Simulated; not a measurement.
# Screening in SiO2 (Stishovite)

How strongly does SiO2 (Stishovite) screen? Routes: perturbation theory, a sum over states and the RPA step of G0W0.

Calculated with an electronic-structure code; linear response on PBE, plane waves, PAW.

This is a report of a sequence of runs, with most program output left out.

## Step 1: Starting point

The structure is tetragonal, space group P4_2/mnm (No. 136). Conventional cell: a = 4.177 Å, b = 4.177 Å, c = 2.665 Å, α = 90.00°, β = 90.00°, γ = 90.00°. Nearest to Si lie 6 O at 1.76 to 1.81 Å. O has 3 Si at 1.76 to 1.81 Å nearest. Farther neighbours and most contacts between anions are not listed.

The cell and positions come from the Crystallography Open Database and are kept as given unless a step says otherwise. The default PAW set here is soft_2. Its files were made with PBE.

## Step 2: Response to a homogeneous field

ε∞ sets how strongly the crystal screens. Perturbation theory gives it with local fields and without a sum over empty bands.

This step: dielectric response by perturbation theory, PBE, plane waves, PAW.

File input.yaml:

```yaml
crystal:
  lattice:
    - [4.1773, 0.0, 0.0]
    - [0.0, 4.1773, 0.0]
    - [0.0, 0.0, 2.6652]
  atoms:
    - { symbol: Si, position: [0.0, 0.0, 0.0] }
    - { symbol: Si, position: [0.5, 0.5, 0.5] }
    - { symbol: O, position: [0.3059, 0.3059, 0.0] }
    - { symbol: O, position: [0.1941, 0.8059, 0.5] }
    - { symbol: O, position: [0.6941, 0.6941, 0.0] }
    - { symbol: O, position: [0.8059, 0.1941, 0.5] }
kpoints:
  mp_grid: { grid: [6, 6, 8] }
hamiltonian:
  xc: pbe
scf:
  occupations: { method: fixed }
dielectric: {}
```

Launch:

```
> dft run input.yaml --threads 3 --pin off --max-ram 92160MiB --backend cuda --events-out ev --progress --plain --runs-dir out --devices 1 --max-vram 13GiB
```

It took 21 s on 1 × NVIDIA H100 80GB HBM3 (shared by 6 runs) with 3 threads of AMD EPYC 7R13 (Zen 3), shared host; peak memory 1.3 GiB; 27 s of CPU time.

Numbers from this step:

| Property | Result |
| --- | --- |
| stated error of ε∞ | 0.0086 |

One over ε∞ averages 0.29, somewhat over the quarter of exact exchange in PBE0.

High-frequency dielectric tensor:

```
3.37 0.00 0.00
0.00 3.37 0.00
0.00 0.00 3.55
```

Born effective charge (e), principal values of the symmetric part by kind of site:

```csv
atom,atoms with these values,low,middle,high,mean
Si1,2,3.44,4.07,4.20,3.90
O3,4,-2.50,-2.04,-1.32,-1.95
```

In full for O3:

```
-1.91 -0.59  0.00
-0.59 -1.91  0.00
 0.00  0.00 -2.04
```

## Step 3: Independent-particle spectrum

The independent-particle spectrum shows where the oscillator strength lies, before excitons and local fields.

This step: independent-particle optics on PBE, plane waves, PAW.

input.yaml, as its differences from that of step 2:

```diff
@@ -18,2 +18,4 @@
   occupations: { method: fixed }
-dielectric: {}
+  n_extra_bands: 31
+output:
+  optics: { e_range: [0, 25], de: 0.1, sigma: 0.2 }
```

Run time: 15 s. Hardware: 1 × NVIDIA H100 80GB HBM3 (shared by 6 runs) with 3 threads; peak memory 1.4 GiB; 24 s of CPU time.

This step gave:

- ε∞ without local fields (xx, yy, zz): 3.442, 3.442, 3.654
- electrons in the f-sum (xx, yy, zz): 21.60, 21.60, 22.20
- bands in the explicit sum (the static value is completed to all bands): 47

The sum gives ε∞ = 3.44 and 3.65 without local fields.

The ε₂ has structure finer than the step of the table below, so its rows give means over 1 eV, whole bins alone (the curve runs from 0 to 25 eV). Peaks (eV: height): xx=yy 14.0: 6.44, 15.9: 5.95; zz 12.5: 9.80.

Independent particles, no local fields, Gaussian width 0.2 eV. The ε₂ by photon energy; means over each step:

| photon energy (eV) | xx=yy | zz |
| --- | --- | --- |
| 5 | 1.3e-5 | 0 |
| 6 | 0.0190 | 2.6e-4 |
| 7 | 0.410 | 0.0173 |
| 8 | 0.672 | 0.278 |
| 9 | 1.32 | 1.00 |
| 10 | 2.30 | 2.14 |
| 11 | 2.34 | 3.23 |
| 12 | 4.45 | 7.91 |
| 13 | 4.82 | 8.06 |
| 14 | 5.52 | 5.57 |
| 15 | 5.28 | 5.07 |
| 16 | 5.59 | 5.04 |
| 17 | 4.30 | 4.10 |
| 18 | 3.43 | 3.75 |
| 19 | 2.47 | 2.79 |
| 20 | 2.25 | 2.08 |
| 21 | 1.73 | 1.55 |
| 22 | 1.25 | 1.10 |
| 23 | 1.09 | 0.848 |
| 24 | 1.10 | 0.543 |

Independent particles, no local fields, Gaussian width 0.2 eV. The loss function by photon energy; read off at these points:

```
photon energy (eV)   xx=yy       zz
               5.0       0        0
               6.0  5.3e-4   5.4e-6
               7.0  0.0211   5.7e-4
               8.0  0.0295  0.00560
               9.0  0.0409   0.0264
              10.0  0.0821   0.0418
              11.0  0.0662   0.0462
              12.0  0.0879   0.0740
              13.0   0.133    0.120
              14.0   0.133    0.169
              15.0   0.168    0.197
              16.0   0.171    0.195
              17.0   0.236    0.249
              18.0   0.253    0.229
              19.0   0.345    0.269
              20.0   0.402    0.318
              21.0   0.420    0.344
              22.0   0.595    0.481
              23.0   0.859    0.551
              24.0   0.841    0.893
              24.3   0.875     1.09
              25.0   0.791     1.58
```

## Step 4: RPA screening from the G0W0 run

Now the one-shot GW correction: screening in the RPA, then the self-energy of the levels asked for.

This step: G0W0 on PBE, plane waves, PAW.

input.yaml, the sections that differ from step 3:

```yaml
kpoints:
  mp_grid: { grid: [4, 4, 6] }
scf:
  occupations: { method: fixed }
gw:
  n_empty_bands: 368
  ecut_chi: 230.0
  qp_bands: [v2, c2]
  qp_kpoints: band_edges
  screening: { model: contour_deformation }
# crystal, hamiltonian: as in step 3
# output: removed
```

Elapsed: 19 s, on 1 × NVIDIA H100 80GB HBM3 (shared by 6 runs) with 3 threads; peak memory 1.7 GiB.

Numbers from this step:

```
bands summed                                 : 384
RPA ε∞ on this mesh (eigenvalues)            : 3.218, 3.218, 3.383
plane waves in the screening matrix          : 351
G0W0 gap on the mesh                         : 8.612 eV
k of the valence top                         : 0, 0, 0
k of the conduction bottom                   : 0, 0, 0
starting gap on the mesh                     : 5.638 eV
least direct G0W0 gap on the computed points : 8.612 eV
```

The gap on the mesh goes from 5.64 eV to 8.61 eV, a correction of +2.97 eV. Between the two edge states, bare exchange in place of the xc potential would open the gap by 11.99 eV, and correlation takes back 9.01 eV.

Mean over the mesh in bins of 0.25 1/Å. The static inverse dielectric function, diagonal by length of q+G:

```
length of q+G (Å⁻¹)  static inverse dielectric function, diagonal
               0.49                                         0.336
               0.80                                         0.380
               1.24                                         0.456
               1.51                                         0.508
               1.99                                         0.593
               2.25                                         0.636
               2.49                                         0.673
               3.00                                         0.748
               3.25                                         0.779
               3.51                                         0.807
               4.00                                         0.850
               4.26                                         0.868
               4.74                                         0.896
               5.00                                         0.909
               5.25                                         0.920
               5.75                                         0.940
               6.00                                         0.949
               6.25                                         0.956
               6.75                                         0.969
               7.00                                         0.974
               7.51                                         0.982
               7.70                                         0.984
```

## Step 5: The values together

Times are wall times on 1 × NVIDIA H100 80GB HBM3 (shared by 6 runs) with 3 threads of AMD EPYC 7R13 (Zen 3), shared host, good to a factor of about two.

```csv
method,mesh,"ε∞, low",middle,high,mean,time
perturbation theory (local fields and xc kernel),6×6×8 (response on 288 points),3.37,3.37,3.55,3.43,21 s
sum over states (no local fields),6×6×8,3.44,3.44,3.65,3.51,15 s
"RPA with local fields, on the GW mesh",4×4×6,3.22,3.22,3.38,3.27,19 s
```

## Step 6: Summary of results

| Property | Result |
| --- | --- |
| perturbation theory (local fields and xc kernel) | 3.37, 3.37, 3.55 |
| sum over states (no local fields) | 3.44, 3.44, 3.65 |
| RPA with local fields, on the GW mesh | 3.22, 3.22, 3.38 |

Mean Born effective charge: Si1 3.90, O3 -1.95 e. The most distinct maxima of the ε₂ (xx=yy) lie at 14.0 and 15.9 eV, the highest at 14 eV. The loss function (xx=yy) has its highest peak at 24.3 eV. The sum without local fields gives 3.51 in the mean against 3.43 by perturbation theory; local fields lower ε∞ and the xc kernel gives part of it back, though the sum also carries the error of its own mesh. The RPA values on the 4×4×6 mesh average 0.95 times those of perturbation theory (means 3.27 and 3.43). Without the xc kernel RPA should lie a little lower, as the mean does. PBE usually puts the gap too low, which tends to raise ε∞. Ions are clamped, so the lattice part of the static constant is not in these numbers.

[Paths, hosts, dates, memory and timing lines, banners, echoed tables and standing remarks are left out of the program output.]

[Logs are printed without paths, hosts, clocks, repeated set-up lines and the standing remarks that a program may print on its own settings, such as how far it seeks lower states.]

[Runs of the session that timed out or met a known fault of the program may be left out.]

[Cells called generated may have been cut or substituted from an entry of the Crystallography Open Database or the Materials Project.]

[Hosts, paths, dates, database ids (printed as entryN), source tags and the programs' standing remarks are cut or masked in the printed files.]
